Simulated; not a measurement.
# Vibrations at H_i in BaLiF3 (Pm-3m)

Which modes are local to H_i in BaLiF3 (Pm-3m), and how do they shift with mass?

Main program and level: unnamed code; plane-wave PAW DFT, r2SCAN; finite-displacement force constants among the atoms nearest to a defect, the others at rest.

## 1. Set-up

The cell holds 81 atoms: 16 Ba, 16 Li, 48 F and 1 H. Its edges and angles: a = 11.263 Å, b = 11.263 Å, c = 11.263 Å, α = 60.0°, β = 60.0°, γ = 60.0°. It derives from BaLiF3 (space group Pm-3m). Nearest the centre at fractional (0.563, 0.187, 0.687): F55 at 0.86 Å, H81 at 1.02 Å, Li53 at 1.29 Å, F57 at 1.97 Å, F59 at 2.20 Å, F60 at 2.21 Å, F58 at 2.28 Å, Ba71 at 3.03 Å. The cell carries charge +1.

The cell's shortest repeat is 11.3 Å.

## 2. Vibrational modes, charge +1

Forces under small displacements give the force constants. A mode that lives on the defect needs only the atoms around it, at up to six displacements each.

The 6 atoms nearest to the defect's light atom are displaced in turn, the others stay at rest.

phon.qp1/input.yaml

```yaml
crystal:
  lattice:
    - [0.0, 7.96391308, 7.96391308]
    - [7.96391308, 0.0, 7.96391308]
    - [7.96391308, 7.96391308, 0.0]
  atoms:
    - { symbol: Ba, position: [0.0001740169, -0.00156931317, 0.00114347765] }
    - { symbol: Ba, position: [0.24928914194, 0.25245658174, 0.25028594275] }
[... 1 atom line left out ...]
    - { symbol: Li, position: [0.37698062364, 0.37526391574, 0.3738344096] }
[... 1 atom line left out ...]
    - { symbol: F, position: [0.25138931486, 0.00108606696, -0.00094754014] }
[... 1 atom line left out ...]
    - { symbol: F, position: [0.25142719328, 0.24974694846, -0.00097626962] }
[... 2 atom lines left out ...]
    - { symbol: Ba, position: [0.00753548576, -0.00157965039, 0.49695091345] }
    - { symbol: Ba, position: [0.22808723819, 0.26154000429, 0.7501561078] }
[... 1 atom line left out ...]
    - { symbol: Li, position: [0.36837982104, 0.37751767176, 0.88208105593] }
[... 3 atom lines left out ...]
    - { symbol: F, position: [0.25108887836, 0.25087476615, 0.49958825077] }
[... 1 atom line left out ...]
    - { symbol: F, position: [0.25385330899, 0.0032808509, 0.74918968596] }
[... 13 atom lines left out ...]
    - { symbol: Li, position: [0.36837013612, 0.87331539358, 0.88209016116] }
[... 1 atom line left out ...]
    - { symbol: F, position: [0.25108960982, 0.49977335212, 0.49957972911] }
[... 3 atom lines left out ...]
    - { symbol: F, position: [0.25382922125, 0.49499966138, 0.74919710575] }
    - { symbol: Ba, position: [0.50028145012, -0.01066870745, 0.02237832965] }
    - { symbol: Ba, position: [0.75348746828, 0.25246477191, 0.24290876707] }
[... 1 atom line left out ...]
    - { symbol: Li, position: [0.87727680266, 0.37539288333, 0.37312848142] }
[... 1 atom line left out ...]
    - { symbol: F, position: [0.75085866794, 1.69667e-06, -0.00064606069] }
[... 2 atom lines left out ...]
    - { symbol: F, position: [0.50123478224, 0.24758171749, -0.00336139856] }
[... 1 atom line left out ...]
    - { symbol: Ba, position: [0.50109701506, 0.00162186484, 0.49511709137] }
    - { symbol: Ba, position: [0.75534218947, 0.24924309926, 0.74934886509] }
    - { symbol: Li, position: [0.65907519721, 0.12541373763, 0.59138022491] }
[... 1 atom line left out ...]
    - { symbol: F, position: [0.49772613838, 0.22629790447, 0.75274694438] }
    - { symbol: F, position: [0.75369737476, -0.00292962996, 0.49674024589] }
    - { symbol: F, position: [0.49768178327, 0.02475362959, 0.75279097506] }
    - { symbol: F, position: [0.75374887429, 0.25374621763, 0.49669290172] }
    - { symbol: F, position: [0.50771088737, 0.2478150381, 0.49800769357] }
    - { symbol: F, position: [0.75247287481, 0.00307444027, 0.74272627224] }
[... 6 atom lines left out ...]
    - { symbol: F, position: [0.50071242017, 0.50168764889, 0.24758217147] }
    - { symbol: F, position: [0.75084578262, 0.75111293344, -0.00065019561] }
    - { symbol: F, position: [0.5012365113, 0.75587260961, -0.00338722372] }
    - { symbol: F, position: [0.75188656964, 0.50057162596, 0.24772518893] }
    - { symbol: Ba, position: [0.50109330423, 0.50348525312, 0.49511479298] }
    - { symbol: Ba, position: [0.75534032168, 0.74738794989, 0.74934508755] }
[... 1 atom line left out ...]
    - { symbol: Li, position: [0.87660815107, 0.87563985651, 0.873454837] }
[... 1 atom line left out ...]
    - { symbol: F, position: [0.75189060863, 0.50061418061, 0.49855194877] }
    - { symbol: F, position: [0.50214879249, 0.49283093477, 0.74831638326] }
[... 3 atom lines left out ...]
    - { symbol: H, position: [0.49679317977, 0.12554212102, 0.75367966342] }
  host:
    repeats: [2, 2, 2]
    atoms:
      - { symbol: Ba, position: [0.0, 0.0, 0.0] }
      - { symbol: Ba, position: [0.5, 0.5, 0.5] }
      # ... 8 more atoms of the perfect host
total_charge: 1
basis:
  ecutwfc: 500
  xc_grid: 2
hamiltonian:
  xc: r2scan
kpoints:
  mp_grid: { grid: [1, 1, 1] }
scf:
  occupations: { method: fermi_dirac, width: 0.01 }
  max_iter: 100
output: {}
checkpoint:
  read: "../qp1.relax_smeared.run"
  write: "../phon.qp1.run"
  compress: false
  write_wavefunctions: false
  write_every: 100000
phonons:
  supercell: [1, 1, 1]
  displaced_sites: [52, 54, 56, 58, 59, 80]
```

Started as:

```console
> dft run input.yaml --threads 4 --pin off --max-ram 7536MiB --backend cpu --events-out ev --progress --plain --runs-dir out
```

Numbers of over 12 decimals in the logs are rounded to 6 here.

The log of the run:

```text
[... repeated set-up lines and file paths are left out, and long positions are rounded to six places ...]
Warning: basis.xc_grid 2: finite-displacement phonons take 5 at the least, and a number is run as typed, so the frequencies can be off [figures from the program's tests cut]
Engine: dft, aarch64-unknown-linux-gnu
Pseudopotentials: kind: paw
Pseudopotential: Ba, paw, valence charge 10, recommended cutoff 500 eV (meta_gga), Ba.paw
Pseudopotential: Li, paw, valence charge 3, recommended cutoff 500 eV (meta_gga), Li.paw
Pseudopotential: F, paw, valence charge 7, recommended cutoff 500 eV (meta_gga), F.paw
Pseudopotential: H, paw, valence charge 1, recommended cutoff 500 eV (meta_gga), H.paw
Functional definition: r2SCAN
  parameter k0 = 0.174
  parameter k1 = 0.065
  parameter a1 = 4.9479
  exchange = r2scan_x(k0 = k0, k1 = k1, a1 = a1)
  correlation = r2scan_c
Crystal: 81 atoms, lattice volume = 1010.205 Å³
Basis set: ecut = 500 eV, 25749 PW (Γ), exchange–correlation on 180×180×180 points (8 copies of the dense FFT grid, shifted against one another)
Bands: 353, of which v1, the nominal top of the filled ones, is band 272 counted from 1 (271 counted from 0)
Symmetry: 1 space group operations
k-points: 1
Non-local potential: Ba, projectors of the file, l = 0: 3, l = 1: 2, l = 2: 2, l = 3: 2
Non-local potential: Li, projectors of the file, l = 0: 3, l = 1: 2, l = 2: 1
Non-local potential: F, projectors of the file, l = 0: 2, l = 1: 2, l = 2: 1
Non-local potential: H, projectors of the file, l = 0: 2, l = 1: 1
PAW form: soft (Blöchl's): semilocal exchange-correlation on the pseudo side does not see the compensation charge
PAW frozen core: Ba, regenerated for the run's functional (the file was generated under x = pbe(κ = 0.804, μ = 0.219515), c = pbe(β = 0.066725))
PAW frozen core: F, regenerated for the run's functional (the file was generated under x = pbe(κ = 0.804, μ = 0.219515), c = pbe(β = 0.066725))
PAW one-centre angular grid: Ba, 302 points (default); XC on 160 Gauss nodes
PAW one-centre angular grid: Li, 302 points (default); XC on 327 of its mesh's 2665 points in the sphere
PAW one-centre angular grid: F, 302 points (default); XC on 160 Gauss nodes
PAW one-centre angular grid: H, 302 points (default); XC on 160 Gauss nodes
Initial density: read from a saved state, or passed on in memory by an earlier SCF of this step, an earlier step, the calling program or the single point that the run made first
Initial wavefunctions: those read from a saved state, or passed on in memory by an earlier step or the calling program
Functional: x = r2scan, c = r2scan; τ floored in thin density (d = 2e-4 eV/Å³)
iter 1 solved again at ethr=1.00e-12 eV; its pass at ethr=3.10e-3 eV (dr2=5.39e-9 eV) is discarded
SCF iter   1: F=—  HF=-137768.735367 eV  |F-HF|=—  |Δ(HF+E_count)|=         —  Δρ=9.84e-7  dr2=5.37e-9  dr2_τ=8.98e-10  ethr=1.00e-12  ⟨swp⟩=2.0  Hψ=1251  notcnv=0
preconditioner: auto → Resta (q_TF=auto, 2.461 Å⁻¹)  ε∞=3.1  [insulator: Δε(μ)=7.376 eV  Ē_g=18.041 eV  σ=0.010 eV  W_gap=1.00  n_scr=258 (ndim 8)  ℏωp=26.4 eV  f_vac=0.000  D(μ)=0.00/eV (n_scr^D=0)  ε∞_Penn≈3.1]
SCF iter   2: F=—  HF=-137768.735367 eV  |F-HF|=—  |Δ(HF+E_count)|=   1.80e-9  Δρ=5.65e-7  dr2=2.20e-9  dr2_τ=3.55e-10  ethr=1.00e-12  ⟨swp⟩=2.0  Hψ=454  notcnv=0
SCF iter   3: F=—  HF=-137768.735367 eV  |F-HF|=—  |Δ(HF+E_count)|=  9.90e-10  Δρ=1.63e-7  dr2=1.45e-10  dr2_τ=3.50e-10  ethr=1.00e-12  ⟨swp⟩=2.0  Hψ=510  notcnv=0
SCF iter   4: F=-137768.735367 eV  HF=-137768.735367 eV  |F-HF|=5.82e-11  |Δ(HF+E_count)|=  6.40e-10  Δρ=4.72e-8  dr2=5.20e-12  dr2_τ=5.13e-11  ethr=1.00e-12  ⟨swp⟩=4.0  Hψ=1045  notcnv=0
SCF 1 converged in 4 iterations: F = -137768.735367 eV  dr2 = 5.20e-12
[...]
SCF 2 converged in 2 iterations: F = -137768.735367 eV  dr2 = 1.78e-12
[...]
SCF 8 converged in 4 iterations: F = -137768.735343 eV  dr2 = 4.17e-13
[...]
SCF 9 converged in 8 iterations: F = -137768.735332 eV  dr2 = 3.91e-12
[...]
SCF 10 converged in 5 iterations: F = -137768.735334 eV  dr2 = 1.41e-12
[...]
SCF 11 converged in 8 iterations: F = -137768.735353 eV  dr2 = 4.63e-13
[...]
SCF 12 converged in 5 iterations: F = -137768.735353 eV  dr2 = 2.48e-12
[...]
SCF 13 converged in 8 iterations: F = -137768.735328 eV  dr2 = 3.66e-12
[...]
SCF 14 converged in 4 iterations: F = -137768.735334 eV  dr2 = 3.51e-12
[...]
SCF 34 converged in 5 iterations: F = -137768.735356 eV  dr2 = 1.72e-12
[...]
SCF 35 converged in 8 iterations: F = -137768.735349 eV  dr2 = 8.79e-13
[...]
SCF 36 converged in 4 iterations: F = -137768.735349 eV  dr2 = 1.64e-12
[...]
SCF 37 converged in 8 iterations: F = -137768.735356 eV  dr2 = 5.17e-13
[...]
SCF 38 converged in 5 iterations: F = -137768.735356 eV  dr2 = 1.73e-12
SCF converged after 2 iterations
Free energy (F): -137768.735367 eV
Harris-Foulkes:  -137768.735367 eV  (|F-HF|=8.73e-11)
Internal energy: -137768.735367 eV  (E = F + TS)
E sigma→0 (E₀):  -137768.735367 eV
Fermi energy:    8.180653 eV
--- Per-component energies (eV) ---
  E_band       = -2804.742792
  E_kinetic    = 13131.953195
  E_local      = -30725.473941  (includes V_loc(G=0)·N_el)
  E_nonlocal   = 3850.687527
  E_hartree    = 11410.730708
  E_xc         = -6557.239945
  E_vxc        = -8277.712150  (∫ρ·V_xc dr)
  E_paw        = -94118.589741  (= ΣΔE_a)
  E_vpaw       = -4149.554634  (= ΣTr[D̂ρ^β])
  E_aug_tail   = 0.051275  (compensation charges beyond the density's cutoff)
  E_vtau       = 543.844523  (kinetic-family band-sum trace: ∫τ·v_τ [+ j·A + Jᵃ·Aᵃ] dr)
  E_ewald      = -34760.474304
  E_core_change = -0.380139  (= ΣΔE_core)
  E_smearing   = -0.000000  (= −TS)
  E_closure    = -0.000000  (closes the sum)
  E_deformation_potential = 18.024788  (in the stress; not in F)
  Σ components = -137768.735367   (vs F -137768.735367, Δ=0.00e0)
--- Forces (eV/Å), atoms counted from 1 ---
  atom   1  Ba     0.00023542    -0.00051513    -0.00058079
  atom   2  Ba     0.00071526     0.00012653    -0.00005582
  [... 49 atoms left out ...]
  atom  52  Ba     0.00001885    -0.00083013    -0.00042029
  atom  53  Li    -0.00030854    -0.00017035     0.00047250
  [... 1 atom left out ...]
  atom  55  F      0.00073099    -0.00013464    -0.00049027
  atom  56  F      0.00009907    -0.00009645     0.00029606
  atom  57  F     -0.00027103    -0.00012224    -0.00117186
  atom  58  F      0.00025302    -0.00009049     0.00005658
  atom  59  F      0.00006079    -0.00035867    -0.00008090
  atom  60  F     -0.00000923     0.00012658    -0.00008912
  [... 10 atoms left out ...]
  atom  71  Ba    -0.00003987     0.00057156    -0.00036611
  [... 9 atoms left out ...]
  atom  81  H     -0.00034787    -0.00014559     0.00023223
  max |Σ_I F_I| component: 1.92e-2 eV/Å
--- Band table (eV) ---
  k-point 0: bands = ["-37.7908", "-37.4236", "-37.4227", "-37.3260", [... 345 left out ...] "16.8911", "16.8981", "16.9815", "17.0713"]
--- Phonons: 36 displaced members + reference (amplitude 0.0025 Å, Σ member SCF iterations 219) ---
  symmetry images taken by strict's conditions (phonons.symmetry_images: auto; settled by no image being taken that strict refuses)
  force constants formed among 6 of 81 sites (Li 52, F 54, F 56, F 58, F 59, H 80); the other 75 at rest. The modes move the named sites alone.
  the frequencies, the zero-point energy and the sums are of the block with the acoustic sum rule laid on its rows. Row sums over every site: 8.9e-2 eV/Å² at the most
  transpose residual: 2.3e-4 eV/Å²
  largest component of a force at the reference: 1.2e-3 eV/Å on a named site, 8.8e-4 eV/Å on a site at rest
  frequencies among the named sites at Γ of the cell (cm⁻¹): 109.28 165.74 178.99 190.29 195.13 232.50 235.71 241.99 251.05 281.18 300.33 361.39 501.68 512.76 656.18 1289.14 1380.94 1473.77
  unstable modes among the named sites: 0
  frequencies as built, with no sum rule (cm⁻¹): 109.19 165.46 178.91 190.09 194.89 232.00 235.05 241.82 250.99 280.47 299.38 361.22 501.31 513.89 656.17 1289.12 1380.79 1474.56
  zero-point energy: 0.530531 eV/cell   skipped modes (ω ≤ 0): 0
  not written: the harmonic force-constant file, the file of eigenvectors (these modes' are written with the force constants), the density of states and the dispersion, which are of every site
```

Run time: 10 min. Hardware: 4 threads of Arm Neoverse V1, shared host; peak memory 2.1 GiB.

The column dr2 measures how far the density is from self-consistency, as an energy; F and HF (Harris–Foulkes) agree once it is small.

Frequencies (cm⁻¹): 109, 166, 179, 190, 195, 232, 236, 242, 251, 281, 300, 361, 502, 513, 656, 1289, 1381, 1474.

The highest modes, neighbours within 0.3 cm⁻¹ together, with the atoms that hold the largest share of the mass-weighted motion:

| mode (cm⁻¹) | modes | mostly on | share |
| --- | --- | --- | --- |
| 1474 | 1 | H81 | 0.97 |
| 1381 | 1 | H81 | 0.95 |
| 1289 | 1 | H81 | 0.98 |
| 656 | 1 | 2 F atoms | 0.99 |
| 513 | 1 | Li53 | 0.95 |
| 502 | 1 | Li53 | 0.97 |
| 361 | 1 | Li53 | 0.87 |
| 300 | 1 | 4 F atoms | 0.99 |
| 281 | 1 | 4 F atoms | 0.89 |
| 251 | 1 | 4 F atoms | 1.00 |
| 242 | 1 | 4 F atoms | 0.99 |
| 236 | 1 | 4 F atoms | 0.97 |

Displacements in the mode at 1474 cm⁻¹, the longest set to 1:

| atom | x | y | z |
| --- | --- | --- | --- |
| H81 | 0.71 | 0.00 | -0.71 |
| Li53 | -0.04 | 0.00 | 0.04 |

The same force constants with one atom's mass changed (harmonic; one of equivalent atoms and modes; a selection: the three modes with most weight on each atom were tried, and rows pass where the shift fits the atom's share). 0.113 u is the muon, whose zero-point motion makes the harmonic value poor.

| atom | mass (u) | new mass (u) | mode (cm⁻¹) | with the new mass (cm⁻¹) | old over new |
| --- | --- | --- | --- | --- | --- |
| H81 | 1.008 | 0.113 | 1474 | 4338 | 0.340 |
| H81 | 1.008 | 0.113 | 1381 | 4030 | 0.343 |
| H81 | 1.008 | 0.113 | 1289 | 3805 | 0.339 |
| H81 | 1.008 | 2.014 | 1474 | 1059 | 1.391 |
| H81 | 1.008 | 2.014 | 1381 | 1002 | 1.379 |
| H81 | 1.008 | 2.014 | 1289 | 923 | 1.397 |
| H81 | 1.008 | 3.016 | 1474 | 882 | 1.672 |
| H81 | 1.008 | 3.016 | 1381 | 840 | 1.645 |
| H81 | 1.008 | 3.016 | 1289 | 764 | 1.688 |
| Li53 | 6.940 | 6.015 | 513 | 549 | 0.934 |
| Li53 | 6.940 | 6.015 | 502 | 538 | 0.933 |
| Li53 | 6.940 | 6.015 | 361 | 385 | 0.938 |

## 3. Summary of results

```
atoms displaced      : 6
highest modes        : 1474, 1381, 1289, 656 cm⁻¹
highest mode lies on : H81, share 0.97
```

**Reading.** The highest mode among the displaced atoms lies at 1474 cm⁻¹, with a share of 0.97 on H81. More than 3 % above the host's highest zone-centre mode (486 cm⁻¹, from a linear-response run of the host's unit cell, which may be at another functional or a lower cutoff, so it is good to some per cent) lie 1474 cm⁻¹ (H81), 1381 cm⁻¹ (H81), 1289 cm⁻¹ (H81), 656 cm⁻¹ (2 F atoms), 513 cm⁻¹ (Li53), 502 cm⁻¹ (Li53). A mode above the host's spectrum can't spread into the crystal, and holding atoms can only lower the highest mode, so that one is local unless the host has higher modes off the zone centre. In the relaxed cell the nearest neighbours of H81 are F55 at 1.13 Å, F57 at 1.14 Å and Li53 at 1.83 Å. Deuterium moves the 1474 cm⁻¹ mode to 1059 cm⁻¹, a ratio of 1.391 against √2 = 1.414 for a hydrogen on a fixed wall. Limits: harmonic modes at zero temperature, the far atoms held, one cell of 81 atoms sampled at the zone centre, and r2SCAN's own bond lengths, which move frequencies by a few per cent. The run warns that the grid of the exchange–correlation energy is coarse for finite displacements.

[Logs are printed without paths, hosts, clocks, repeated set-up lines and the standing remarks that a program may print on its own settings, such as how far it seeks lower states.]

[Hosts, paths, dates, database ids (printed as entryN), source tags and the programs' standing remarks are cut or masked in the printed files.]

[For some hosts the program warned that the k-mesh of the response run may be too coarse for force constants and the static dielectric constant; such warnings are not shown here.]
